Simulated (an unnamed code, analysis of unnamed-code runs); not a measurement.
# Ca_B in BP (F-43m), charge −1

One charge state (−1) of a substitutional impurity in BP (F-43m), run in a cell of 64 host atoms with 1 B taken out and 1 Ca put in.

Method: plane-wave PAW DFT, LDA; relaxation and single points of a defect supercell at fixed charge in a uniform background, in the unnamed code.

## 1. The structure

The cell holds 64 atoms: 31 B, 32 P and 1 Ca. Cell: a = 8.981 Å, b = 8.981 Å, c = 8.981 Å, α = 90.0°, β = 90.0°, γ = 90.0°. It derives from BP (space group F-43m). Nearest the centre at fractional (0.500, 0.500, 0.500): Ca57 at 0.00 Å, P8 at 1.94 Å, P53 at 1.94 Å, P31 at 1.94 Å, P46 at 1.94 Å, B27 at 3.18 Å, B19 at 3.18 Å, B12 at 3.18 Å. The cell carries charge −1.

Screening for the image-charge correction: ε∞ = 9.30, ε0 = 9.45, computed on the host (DFPT, PBEsol, on the LDA cell), and a cell off the functional's own equilibrium shifts the ionic part.

The cell's shortest repeat is 9.0 Å.

Spin is on, and the cell's moment is fixed at 2 μB.

## 2. Relaxation, LDA

Each atom starts 0.05 Å or so off its site in a random direction: a symmetric start keeps its symmetry, and would miss off-centre moves and Jahn–Teller distortions. Forces are taken at the zone centre alone. The cell holds 1 electron more than the neutral one, with a uniform background that keeps it neutral on the whole. The moment is locked at 2 μB to get this spin state; other moments, where tried, are runs of their own.

File qm1_M2.relax_smeared/input.yaml:

```yaml
crystal:
  lattice:
    - [8.98063008, 0.0, 0.0]
    - [0.0, 0.0, -8.98063008]
    - [0.0, 8.98063008, 0.0]
  atoms:
    - { symbol: B, position: [0.0, 0.0, 0.0] }
    - { symbol: B, position: [0.0, 0.25, 0.25] }
    - { symbol: B, position: [0.25, 0.0, 0.25] }
    - { symbol: B, position: [0.25, 0.25, 0.0] }
    - { symbol: P, position: [0.125, 0.125, 0.375] }
    - { symbol: P, position: [0.125, 0.375, 0.125] }
    - { symbol: P, position: [0.375, 0.125, 0.125] }
    - { symbol: P, position: [0.375, 0.375, 0.375] }
    - { symbol: B, position: [0.0, 0.0, 0.5] }
    - { symbol: B, position: [0.0, 0.25, 0.75] }
    - { symbol: B, position: [0.25, 0.0, 0.75] }
    - { symbol: B, position: [0.25, 0.25, 0.5] }
    - { symbol: P, position: [0.125, 0.125, 0.875] }
    - { symbol: P, position: [0.125, 0.375, 0.625] }
    - { symbol: P, position: [0.375, 0.125, 0.625] }
    - { symbol: P, position: [0.375, 0.375, 0.875] }
    - { symbol: B, position: [0.0, 0.5, 0.0] }
    - { symbol: B, position: [0.0, 0.75, 0.25] }
    - { symbol: B, position: [0.25, 0.5, 0.25] }
    - { symbol: B, position: [0.25, 0.75, 0.0] }
    - { symbol: P, position: [0.125, 0.625, 0.375] }
    - { symbol: P, position: [0.125, 0.875, 0.125] }
    - { symbol: P, position: [0.375, 0.625, 0.125] }
    - { symbol: P, position: [0.375, 0.875, 0.375] }
    - { symbol: B, position: [0.0, 0.5, 0.5] }
    - { symbol: B, position: [0.0, 0.75, 0.75] }
    - { symbol: B, position: [0.25, 0.5, 0.75] }
    - { symbol: B, position: [0.25, 0.75, 0.5] }
    - { symbol: P, position: [0.125, 0.625, 0.875] }
    - { symbol: P, position: [0.125, 0.875, 0.625] }
    - { symbol: P, position: [0.375, 0.625, 0.625] }
    - { symbol: P, position: [0.375, 0.875, 0.875] }
    - { symbol: B, position: [0.5, 0.0, 0.0] }
    - { symbol: B, position: [0.5, 0.25, 0.25] }
    - { symbol: B, position: [0.75, 0.0, 0.25] }
    - { symbol: B, position: [0.75, 0.25, 0.0] }
    - { symbol: P, position: [0.625, 0.125, 0.375] }
    - { symbol: P, position: [0.625, 0.375, 0.125] }
    - { symbol: P, position: [0.875, 0.125, 0.125] }
    - { symbol: P, position: [0.875, 0.375, 0.375] }
    - { symbol: B, position: [0.5, 0.0, 0.5] }
    - { symbol: B, position: [0.5, 0.25, 0.75] }
    - { symbol: B, position: [0.75, 0.0, 0.75] }
    - { symbol: B, position: [0.75, 0.25, 0.5] }
    - { symbol: P, position: [0.625, 0.125, 0.875] }
    - { symbol: P, position: [0.625, 0.375, 0.625] }
    - { symbol: P, position: [0.875, 0.125, 0.625] }
    - { symbol: P, position: [0.875, 0.375, 0.875] }
    - { symbol: B, position: [0.5, 0.5, 0.0] }
    - { symbol: B, position: [0.5, 0.75, 0.25] }
    - { symbol: B, position: [0.75, 0.5, 0.25] }
    - { symbol: B, position: [0.75, 0.75, 0.0] }
    - { symbol: P, position: [0.625, 0.625, 0.375] }
    - { symbol: P, position: [0.625, 0.875, 0.125] }
    - { symbol: P, position: [0.875, 0.625, 0.125] }
    - { symbol: P, position: [0.875, 0.875, 0.375] }
    - { symbol: Ca, position: [0.5, 0.5, 0.5] }
    - { symbol: B, position: [0.5, 0.75, 0.75] }
    - { symbol: B, position: [0.75, 0.5, 0.75] }
    - { symbol: B, position: [0.75, 0.75, 0.5] }
    - { symbol: P, position: [0.625, 0.625, 0.875] }
    - { symbol: P, position: [0.625, 0.875, 0.625] }
    - { symbol: P, position: [0.875, 0.625, 0.625] }
    - { symbol: P, position: [0.875, 0.875, 0.875] }
  host:
    repeats: [2, 2, 2]
    atoms:
      - { symbol: B, position: [0.0, 0.0, 0.0] }
      - { symbol: B, position: [0.0, 0.5, 0.5] }
      # ... 6 more atoms of the perfect host
total_charge: -1
basis:
  ecutwfc: 420
  xc_grid: 2
hamiltonian:
  xc: lda
kpoints:
  mp_grid: { grid: [1, 1, 1] }
magnetization:
  spin_polarized: true
  initial_magnetization: 2
  spin_locking: { lock_magnetization: hard }
scf:
  occupations: { method: fermi_dirac, width: 0.01 }
  max_iter: 80
output:
  forces: true
  charged_corrections:
    epsilon: 9.3
    static_epsilon: 9.45
    defect_position: [0.5, 0.5, 0.5]
relax:
  f_tol: 0.01
  max_steps: 80
  random_displacement: { amplitude: 0.05, seed: 20 }
checkpoint:
  write: "../qm1_M2.relax_smeared.run"
  compress: false
  write_wavefunctions: true
  write_every: 100000
```

Run with:

```bash
$ dft run input.yaml --threads 4 --pin off --max-ram 7536MiB --backend cpu --events-out ev --progress --plain --runs-dir out
```

Numbers of over 12 decimals in the logs are rounded to 6 here.

The program printed:

```text
[... repeated set-up lines and file paths are left out, and long positions are rounded to six places ...]
Engine: dft, aarch64-unknown-linux-gnu
Pseudopotentials: kind: paw
Pseudopotential: B, paw, valence charge 3, recommended cutoff 420 eV (normal), B.paw
Pseudopotential: P, paw, valence charge 5, recommended cutoff 420 eV (normal), P.paw
Pseudopotential: Ca, paw, valence charge 10, recommended cutoff 420 eV (normal), Ca.paw
Functional definition: SPW92
  exchange = slater_x
  correlation = pw_c
Crystal: 64 atoms, lattice volume = 724.303 Å³
Basis set: ecut = 420 eV, 14147 PW (Γ), exchange–correlation on 128×128×128 points (8 copies of the dense FFT grid, shifted against one another)
Bands: 197, of which v1, the nominal top of the filled ones, is band 132 counted from 1 (131 counted from 0)
Symmetry: 1 space group operations
k-points: 1
Non-local potential: B, projectors of the file, l = 0: 2, l = 1: 2, l = 2: 1
Non-local potential: P, projectors of the file, l = 0: 2, l = 1: 2, l = 2: 2
Non-local potential: Ca, projectors of the file, l = 0: 3, l = 1: 2, l = 2: 2
PAW form: soft (Blöchl's): semilocal exchange-correlation on the pseudo side does not see the compensation charge
PAW frozen core: B, regenerated for the run's functional, and the local potential with it (the file was generated under x = pbe(κ = 0.804, μ = 0.219515), c = pbe(β = 0.066725))
PAW frozen core: P, regenerated for the run's functional, and the local potential with it (the file was generated under x = pbe(κ = 0.804, μ = 0.219515), c = pbe(β = 0.066725))
PAW frozen core: Ca, regenerated for the run's functional, and the local potential with it (the file was generated under x = pbe(κ = 0.804, μ = 0.219515), c = pbe(β = 0.066725))
PAW one-centre angular grid: B, 110 points (default); XC on 64 Gauss nodes
PAW one-centre angular grid: P, 110 points (default); XC on 64 Gauss nodes
PAW one-centre angular grid: Ca, 110 points (default); XC on 64 Gauss nodes
Initial density: superposition of atomic densities (chi_scale 0.1, normalization cell, long waves kept (reshape's long-wave potential 0.20 eV rms))
Starting moments: Σ|m| = 2 μB on 64 of 64 sites
Initial wavefunctions: pseudopotential atomic-orbital guess
Functional: x = slater, c = lda
SCF iter   1: F=—  HF=-29689.288212 eV  |F-HF|=—  |Δ(HF+E_count)|=         —  Δρ=5.97e-2 (↑5.97e-2 ↓5.84e-2)  dr2=2.75e2  dr2_m=1.25e-2  M=2.000 μB ∫|m|=2.001 μB  β_m=0.30  ethr=3.10e-3  ⟨swp⟩=9.0  Hψ=2390  notcnv=0  defer=41
preconditioner: auto → Kerker (q_TF=auto, 2.306 Å⁻¹)  [metal: Δε(μ)=0.013 eV  Ē_g=10.872 eV  σ=0.010 eV  W_gap=0.31  n_scr=146 (ndim 8)  ℏωp=22.1 eV  f_vac=0.000  D(μ)=45.30/eV (n_scr^D=460)]
spin=Collinear: Kerker preconditioning applied to the charge; magnetization (m = ρ↑ − ρ↓) channel mixes plain (no charge-response kernel on spin).
SCF iter   2: F=—  HF=-29658.761625 eV  |F-HF|=—  |Δ(HF+E_count)|=    3.05e1  Δρ=3.61e-2 (↑3.61e-2 ↓3.50e-2)  dr2=6.74e1  dr2_m=3.97e-2  M=2.000 μB ∫|m|=2.004 μB  β_m=0.43  ethr=3.10e-3  ⟨swp⟩=3.5  Hψ=774  notcnv=0  defer=113
SCF iter   3: F=—  HF=-29644.392236 eV  |F-HF|=—  |Δ(HF+E_count)|=    1.44e1  Δρ=1.57e-2 (↑1.57e-2 ↓1.54e-2)  dr2=1.87e1  dr2_m=3.74e-3  M=2.000 μB ∫|m|=2.007 μB  β_m=0.48  ethr=3.10e-3  ⟨swp⟩=3.5  Hψ=760  notcnv=0  defer=106
SCF iter   4: F=—  HF=-29640.637244 eV  |F-HF|=—  |Δ(HF+E_count)|=    3.75e0  Δρ=5.45e-3 (↑4.25e-3 ↓5.45e-3)  dr2=7.57e-1  dr2_m=1.29e-2  M=2.000 μB ∫|m|=2.031 μB  β_m=0.63  ethr=3.10e-3  ⟨swp⟩=5.0  Hψ=623  notcnv=0  defer=106
SCF iter   5: F=—  HF=-29640.465025 eV  |F-HF|=—  |Δ(HF+E_count)|=   1.72e-1  Δρ=1.46e-3 (↑1.40e-3 ↓1.46e-3)  dr2=6.63e-2  dr2_m=1.17e-3  M=2.000 μB ∫|m|=2.031 μB  β_m=0.69  ethr=2.87e-4  ⟨swp⟩=2.0  Hψ=738  notcnv=0  defer=110
SCF iter   6: F=—  HF=-29640.459043 eV  |F-HF|=—  |Δ(HF+E_count)|=   5.98e-3  Δρ=5.50e-4 (↑4.80e-4 ↓5.50e-4)  dr2=1.34e-2  dr2_m=2.19e-4  M=2.000 μB ∫|m|=2.033 μB  β_m=0.73  ethr=2.51e-5  ⟨swp⟩=3.5  Hψ=579  notcnv=0  defer=110
SCF iter   7: F=—  HF=-29640.458348 eV  |F-HF|=—  |Δ(HF+E_count)|=   6.95e-4  Δρ=2.00e-4 (↑1.68e-4 ↓2.00e-4)  dr2=1.10e-3  dr2_m=2.25e-5  M=2.000 μB ∫|m|=2.032 μB  β_m=0.76  ethr=5.06e-6  ⟨swp⟩=2.5  Hψ=568  notcnv=0  defer=110
SCF iter   8: F=—  HF=-29640.458921 eV  |F-HF|=—  |Δ(HF+E_count)|=   5.73e-4  Δρ=6.40e-5 (↑5.42e-5 ↓6.40e-5)  dr2=9.89e-5  dr2_m=3.23e-6  M=2.000 μB ∫|m|=2.032 μB  β_m=0.80  ethr=4.17e-7  ⟨swp⟩=2.0  Hψ=550  notcnv=0  defer=110
SCF iter   9: F=—  HF=-29640.458916 eV  |F-HF|=—  |Δ(HF+E_count)|=   5.16e-6  Δρ=1.53e-5 (↑1.53e-5 ↓1.38e-5)  dr2=7.23e-6  dr2_m=4.31e-7  M=2.000 μB ∫|m|=2.032 μB  β_m=0.78  ethr=3.75e-8  ⟨swp⟩=2.0  Hψ=602  notcnv=0  defer=110
SCF iter  10: F=—  HF=-29640.458916 eV  |F-HF|=—  |Δ(HF+E_count)|=   4.96e-7  Δρ=4.32e-6 (↑3.17e-6 ↓4.32e-6)  dr2=4.22e-7  dr2_m=3.60e-8  M=2.000 μB ∫|m|=2.032 μB  β_m=0.80  ethr=9.47e-10  ⟨swp⟩=4.0  Hψ=946  notcnv=0
SCF iter  11: F=-29640.458916 eV  HF=-29640.458916 eV  |F-HF|=3.68e-8  |Δ(HF+E_count)|=   1.52e-8  Δρ=1.28e-6 (↑9.88e-7 ↓1.28e-6)  dr2=5.46e-8  dr2_m=3.43e-9  M=2.000 μB ∫|m|=2.032 μB  ethr=1.60e-10  ⟨swp⟩=3.0  Hψ=677  notcnv=0
SCF 1 converged in 11 iterations: F = -29640.458916 eV  dr2 = 5.46e-8
  greatest PAW one-centre occupation: 0.997 electrons in one spin orbital (limit 2), on the Ca atom at site 56 (counted from 0), in its partial waves of l = 0
relax step   1: F+E_penalty+E_count = -29640.45891579 eV  Δ(F+E_penalty+E_count) = +0.000e0 eV  max|allowed force component| = 7.759e0 eV/Å  Δτ_max = 0.0000 Å  (11 SCF iters, dr2 threshold 2.50e-6 eV, accepted)
[... the SCF cycles and remarks between the steps are left out from here to the last step ...]
relax step   2: F+E_penalty+E_count = -29648.26811649 eV  Δ(F+E_penalty+E_count) = -7.809e0 eV  max|allowed force component| = 4.430e0 eV/Å  Δτ_max = 0.1949 Å  (6 SCF iters, dr2 threshold 1.00e-4 eV, accepted)
relax step   3: F+E_penalty+E_count = -29651.79140791 eV  Δ(F+E_penalty+E_count) = -3.523e0 eV  max|allowed force component| = 1.602e0 eV/Å  Δτ_max = 0.1949 Å  (6 SCF iters, dr2 threshold 1.00e-4 eV, accepted)
relax step   4: F+E_penalty+E_count = -29652.63470409 eV  Δ(F+E_penalty+E_count) = -8.433e-1 eV  max|allowed force component| = 5.111e-1 eV/Å  Δτ_max = 0.1736 Å  (6 SCF iters, dr2 threshold 1.00e-4 eV, accepted)
relax step   5: F+E_penalty+E_count = -29652.73619925 eV  Δ(F+E_penalty+E_count) = -1.015e-1 eV  max|allowed force component| = 3.606e-1 eV/Å  Δτ_max = 0.0898 Å  (6 SCF iters, dr2 threshold 2.66e-5 eV, accepted)
relax step   6: F+E_penalty+E_count = -29652.90640443 eV  Δ(F+E_penalty+E_count) = -1.702e-1 eV  max|allowed force component| = 4.302e-1 eV/Å  Δτ_max = 0.1954 Å  (7 SCF iters, dr2 threshold 1.32e-5 eV, accepted)
relax step   7: F+E_penalty+E_count = -29653.04383999 eV  Δ(F+E_penalty+E_count) = -1.374e-1 eV  max|allowed force component| = 2.842e-1 eV/Å  Δτ_max = 0.1951 Å  (6 SCF iters, dr2 threshold 9.21e-5 eV, accepted)
relax step   8: F+E_penalty+E_count = -29653.07671160 eV  Δ(F+E_penalty+E_count) = -3.287e-2 eV  max|allowed force component| = 1.792e-1 eV/Å  Δτ_max = 0.0956 Å  (7 SCF iters, dr2 threshold 3.52e-5 eV, accepted)
relax step   9: F+E_penalty+E_count = -29653.10134965 eV  Δ(F+E_penalty+E_count) = -2.464e-2 eV  max|allowed force component| = 1.736e-1 eV/Å  Δτ_max = 0.1820 Å  (6 SCF iters, dr2 threshold 1.28e-5 eV, accepted)
relax step  10: F+E_penalty+E_count = -29653.10739771 eV  Δ(F+E_penalty+E_count) = -6.048e-3 eV  max|allowed force component| = 6.571e-2 eV/Å  Δτ_max = 0.0543 Å  (6 SCF iters, dr2 threshold 1.20e-5 eV, accepted)
relax step  11: F+E_penalty+E_count = -29653.11017732 eV  Δ(F+E_penalty+E_count) = -2.780e-3 eV  max|allowed force component| = 4.595e-2 eV/Å  Δτ_max = 0.0277 Å  (7 SCF iters, dr2 threshold 6.19e-7 eV, accepted)
relax step  12: F+E_penalty+E_count = -29653.11072735 eV  Δ(F+E_penalty+E_count) = -5.500e-4 eV  max|allowed force component| = 2.842e-2 eV/Å  Δτ_max = 0.0046 Å  (6 SCF iters, dr2 threshold 3.03e-7 eV, accepted)
relax step  13: F+E_penalty+E_count = -29653.11103883 eV  Δ(F+E_penalty+E_count) = -3.115e-4 eV  max|allowed force component| = 2.770e-3 eV/Å  Δτ_max = 0.0028 Å  (5 SCF iters, dr2 threshold 3.09e-7 eV, accepted)
iter 1 solved again at ethr=3.06e-12 eV; its pass at ethr=3.10e-3 eV (dr2=8.07e-9 eV) is discarded
SCF iter   1: F=—  HF=-29653.111039 eV  |F-HF|=—  |Δ(HF+E_count)|=         —  Δρ=5.74e-7 (↑5.74e-7 ↓5.21e-7)  dr2=8.02e-9  dr2_m=2.34e-10  M=2.000 μB ∫|m|=2.039 μB  β_m=0.30  ethr=3.06e-12  ⟨swp⟩=2.0  Hψ=1362  notcnv=0  defer=108
SCF iter   2: F=-29653.111039 eV  HF=-29653.111039 eV  |F-HF|=5.60e-10  |Δ(HF+E_count)|=  2.44e-10  Δρ=4.34e-7 (↑4.34e-7 ↓3.92e-7)  dr2=4.13e-9  dr2_m=1.40e-10  M=2.000 μB ∫|m|=2.039 μB  ethr=3.04e-12  ⟨swp⟩=2.0  Hψ=662  notcnv=0
SCF 14 converged in 2 iterations: F = -29653.111039 eV  dr2 = 4.13e-9
relax step  14: F+E_penalty+E_count = -29653.11103883 eV  Δ(F+E_penalty+E_count) = -1.277e-9 eV  max|allowed force component| = 2.770e-3 eV/Å  Δτ_max = 0.0000 Å  (2 SCF iters, accepted)
NSCF: frozen V_eff on 1 k-points
the band table was solved once a step of the walk had ended and its energy, with any forces and stress, was formed, with the checks that follow a solve (2034 applications of the Hamiltonian). They found nothing against the state; [...]
SCF converged after 2 iterations
Magnetization: 2.0000 μB (133.0000 up, 131.0000 down)
Absolute magnetization: 2.0438 μB (∫|ρ↑−ρ↓|, with the PAW one-centre terms)
Spin contamination: 0.0012 ħ² per cell (⟨S²⟩ above its minimum at these occupations)
Per-site moments (μB) at R_I (Å): [(0.0076782, 0.802846), (0.00855344, 0.799197), (0.010094, 0.803477), [... 61 left out ...]
Free energy (F): -29653.111039 eV
Harris-Foulkes:  -29653.111039 eV  (|F-HF|=5.60e-10)
Internal energy: -29653.108850 eV  (E = F + TS)
E sigma→0 (E₀):  -29653.109944 eV
Entropy (-TS):   -0.002189 eV (-0.034 meV/atom)
Fermi energy:    10.594730 (↑ 10.914582, ↓ 10.185380) eV
--- Per-component energies (eV) ---
  E_band       = 708.692022
  E_kinetic    = 4258.953381
  E_local      = -2878.711861  (includes V_loc(G=0)·N_el)
  E_nonlocal   = 1568.845387
  E_hartree    = 799.250838
  E_xc         = -3166.945828
  E_vxc        = -3404.413028  (∫ρ·V_xc dr)
  E_paw        = -20355.538647  (= ΣΔE_a)
  E_vpaw       = -434.483381  (= ΣTr[D̂ρ^β])
  E_aug_tail   = -0.000019  (compensation charges beyond the density's cutoff)
  E_ewald      = -9884.421377
  E_core_change = 5.459276  (= ΣΔE_core)
  E_smearing   = -0.002189  (= −TS)
  E_closure    = -0.000000  (closes the sum)
  E_deformation_potential = -17.175884  (in the stress; not in F)
  Σ components = -29653.111039   (vs F -29653.111039, Δ=0.00e0)
--- Forces (eV/Å), atoms counted from 1 ---
  atom   1  B      0.00080938     0.00071669     0.00096304
  atom   2  B     -0.00031704    -0.00105950     0.00004750
  [... 5 atoms left out ...]
  atom   8  P     -0.00036512    -0.00042911    -0.00103207
  [... 3 atoms left out ...]
  atom  12  B     -0.00026728     0.00081002    -0.00096518
  [... 6 atoms left out ...]
  atom  19  B     -0.00023001    -0.00056572     0.00231376
  [... 7 atoms left out ...]
  atom  27  B     -0.00023227    -0.00044302    -0.00023324
  [... 3 atoms left out ...]
  atom  31  P      0.00043659    -0.00057700    -0.00097977
  [... 10 atoms left out ...]
  atom  42  B     -0.00021553     0.00006926    -0.00217778
  [... 1 atom left out ...]
  atom  44  B     -0.00004685     0.00059814    -0.00219651
  [... 1 atom left out ...]
  atom  46  P      0.00010098     0.00002605     0.00276899
  [... 6 atoms left out ...]
  atom  53  P      0.00005400    -0.00022332    -0.00202097
  [... 3 atoms left out ...]
  atom  57  Ca     0.00181438     0.00051129     0.00248981
  [... 7 atoms left out ...]
  max |Σ_I F_I| component: 9.60e-5 eV/Å
--- Charged-cell corrections in eV (Makov–Payne, q = -1.000 e, ε = 9.450) ---
  F (periodic)     = -29653.111039  (uncorrected; the corrections below are reported, never added to it)
  E_corr1          = +0.240707  (monopole, q²α_M/2εL)
  F Makov-Payne    = -29652.870332  (F + E_corr1; no measured alignment; for a localised charge, not one spread in a band: unchecked)
  no potential alignment in this run, which stands beside a crystal: run the host's input off dft write-host-input, and read the two finished runs by dft place-levels (neither reads a slab, a wire or a sheet, whose cell leaves a vacuum)
--- Band table (eV) ---
  k-point 0 ↑: bands = ["-29.1399", "-10.9347", "-10.6411", "-10.5945", [... 189 left out ...] "16.1575", "16.2363", "16.3616", "16.3629"]
  k-point 0 ↓: bands = ["-29.0900", "-10.8710", "-10.5952", "-10.5357", [... 189 left out ...] "16.1851", "16.2705", "16.3952", "16.3979"]
--- Relaxed structure (14 steps of the walk, 14 accepted, 0 SCFs on fresh bases) ---
  F+E_penalty+E_count = -29653.11103883 eV   max|allowed force component| = 2.770e-3 eV/Å
  atoms:
    - { symbol: B, position: [-0.000258, 0.002051, 9.151287502190511e-5] }
    - { symbol: B, position: [-0.001409, 0.251501, 0.250825] }
    [... 5 atoms left out ...]
    - { symbol: P, position: [0.319888, 0.329668, 0.320233] }
    [... 3 atoms left out ...]
    - { symbol: B, position: [0.243645, 0.248482, 0.501144] }
    [... 6 atoms left out ...]
    - { symbol: B, position: [0.244205, 0.509212, 0.244565] }
    [... 7 atoms left out ...]
    - { symbol: B, position: [0.247411, 0.504224, 0.752441] }
    [... 3 atoms left out ...]
    - { symbol: P, position: [0.367284, 0.635842, 0.632546] }
    [... 10 atoms left out ...]
    - { symbol: B, position: [0.498703, 0.248492, 0.756185] }
    [... 1 atom left out ...]
    - { symbol: B, position: [0.755812, 0.248501, 0.499037] }
    [... 1 atom left out ...]
    - { symbol: P, position: [0.679482, 0.329841, 0.679830] }
    [... 6 atoms left out ...]
    - { symbol: P, position: [0.632141, 0.635740, 0.367693] }
    [... 3 atoms left out ...]
    - { symbol: Ca, position: [0.499548, 0.420429, 0.500104] }
    [... 7 atoms left out ...]
```

It took 83 s on 4 threads of Arm Neoverse V1, shared host; peak memory 1.1 GiB; 5.3 min of CPU time.

Step by step:

```csv
step,energy less that of the first step (eV),largest force component (eV/Å)
1,0.0000,7.7593
2,-7.8092,4.4297
3,-11.3325,1.6024
4,-12.1758,0.5111
5,-12.2773,0.3606
6,-12.4475,0.4302
7,-12.5849,0.2842
8,-12.6178,0.1792
9,-12.6424,0.1736
10,-12.6485,0.0657
11,-12.6513,0.0459
12,-12.6518,0.0284
13,-12.6521,0.0028
14,-12.6521,0.0028
```

The atoms that moved most (Å, from the sites as typed, ahead of the random displacement, the mean shift of all atoms taken out):

```csv
atom,dx,dy,dz,length
P8,-0.493,-0.493,0.402,0.804
P46,0.492,0.492,0.400,0.802
Ca57,-0.002,0.000,0.709,0.709
P31,-0.067,0.067,-0.103,0.140
P53,0.066,-0.067,-0.102,0.138
B59,0.050,0.050,-0.088,0.113
B19,-0.050,-0.050,-0.088,0.113
B34,0.010,-0.055,0.008,0.056
```

The largest force component ends at 0.0028 eV/Å, within the tolerance of 0.01 eV/Å. The energy fell by 12.65 eV, counted from the randomly displaced start.

Neighbours of Ca57 at the end:

```csv
atom,distance (Å)
P8,2.424
P46,2.425
P31,2.563
P53,2.563
B12,2.769
B42,2.770
B34,2.770
B44,2.771
```

(Part 1 of 2 ends here.)

[Logs are printed without paths, hosts, clocks, repeated set-up lines and the standing remarks that a program may print on its own settings, such as how far it seeks lower states.]

[Hosts, paths, dates, database ids (printed as entryN), source tags and the programs' standing remarks are cut or masked in the printed files.]

[A defect's name tells the site on which it was built; relaxed atoms can leave that site.]

[For some hosts the program warned that the k-mesh of the response run may be too coarse for force constants and the static dielectric constant; such warnings are not shown here.]
